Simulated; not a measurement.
# YSe (Fm-3m): heat capacity C_V against temperature, fitted and tested on a withheld row

System: YSe (Fm-3m), 1 Y and 1 Se in the cell. Cell as run: a = 4.023, b = 4.023, c = 4.023 Å, angles 60.0, 60.0, 60.0°, 2 atoms. From the study “YSe (Fm-3m): from the cell to its phonons”.

Method: DFT PBEsol, scalar-relativistic, plane waves, PAW; PAW set soft_1. Settings shared by all rows: cutoff 420 eV, 12×12×12 k-mesh, 4×4×4 q-mesh, Methfessel-Paxton occupations, smearing width 0.2 eV, PAW set soft 1. The phonon runs are without spin polarisation, although the cell has an odd electron count. These are harmonic frequencies at zero temperature: anharmonic shifts, linewidths and thermal expansion are left out.

Harmonic thermodynamic functions per atom, from the density of states. Interpolated from a 4×4×4 q mesh.

The table, with one value held back:

```tsv
temperature (K)	heat capacity C_V (J/mol-atom/K)
0	0.00
50	8.98
100	17.59
200	22.65
300	?
400	24.33
500	24.55
600	24.67
700	24.74
800	24.79
900	24.82
1000	24.84
```

Fit the rows given and predict the heat capacity C_V at temperature = 300 K.

**Law.** At high temperature the harmonic heat capacity approaches 3R as C_V = 3R (1 − Θ²/20T² + b/T⁴), a parabola in 1/T², with Θ the second-moment Debye temperature. Only rows above 0.85 × 3R are used. In symbols, C_V = c0 + c1 w + c2 w², w = 10⁴/T², with heat capacity C_V in J/mol-atom/K.

**Fit.** Least squares on 8 rows gives c0 = 24.9427, c1 = -9.9776 and c2 = 3.2257.

```tsv
temperature (K)	w	computed	fit	computed − fit
200	0.25	22.65	22.650	0.000
400	0.0625	24.33	24.332	-0.002
500	0.04	24.55	24.549	0.001
600	0.027778	24.67	24.668	0.002
700	0.020408	24.74	24.740	0.000
800	0.015625	24.79	24.788	0.002
900	0.012346	24.82	24.820	0.000
1000	0.01	24.84	24.843	-0.003
```

The intercept, 24.94, stands against 3R = 24.94 J/(mol K). From the linear term, Θ = √(−20 × 10⁴ c1 / c0) = 283 K.

**Prediction.** At temperature = 300 K, w = 0.11111, so the law predicts 23.874 J/mol-atom/K. The computed value is 23.87 J/mol-atom/K, within one unit of its last digit of the prediction. The row lies between fitted rows, so this is an interpolation. The miss is of the size of the rounding of the printed values.

Cost of the run (DFPT phonons, PBEsol, YSe, 2 atoms, k-mesh 12×12×12, cutoff 420 eV, q-mesh 4×4×4): 5 min of wall time on 4 threads of Intel Xeon 6975P-C (Granite Rapids), shared host.

[Logs are printed without paths, hosts, clocks, repeated set-up lines and the standing remarks that a program may print on its own settings, such as how far it seeks lower states.]

[Hosts, paths, dates, database ids (printed as entryN), source tags and the programs' standing remarks are cut or masked in the printed files.]
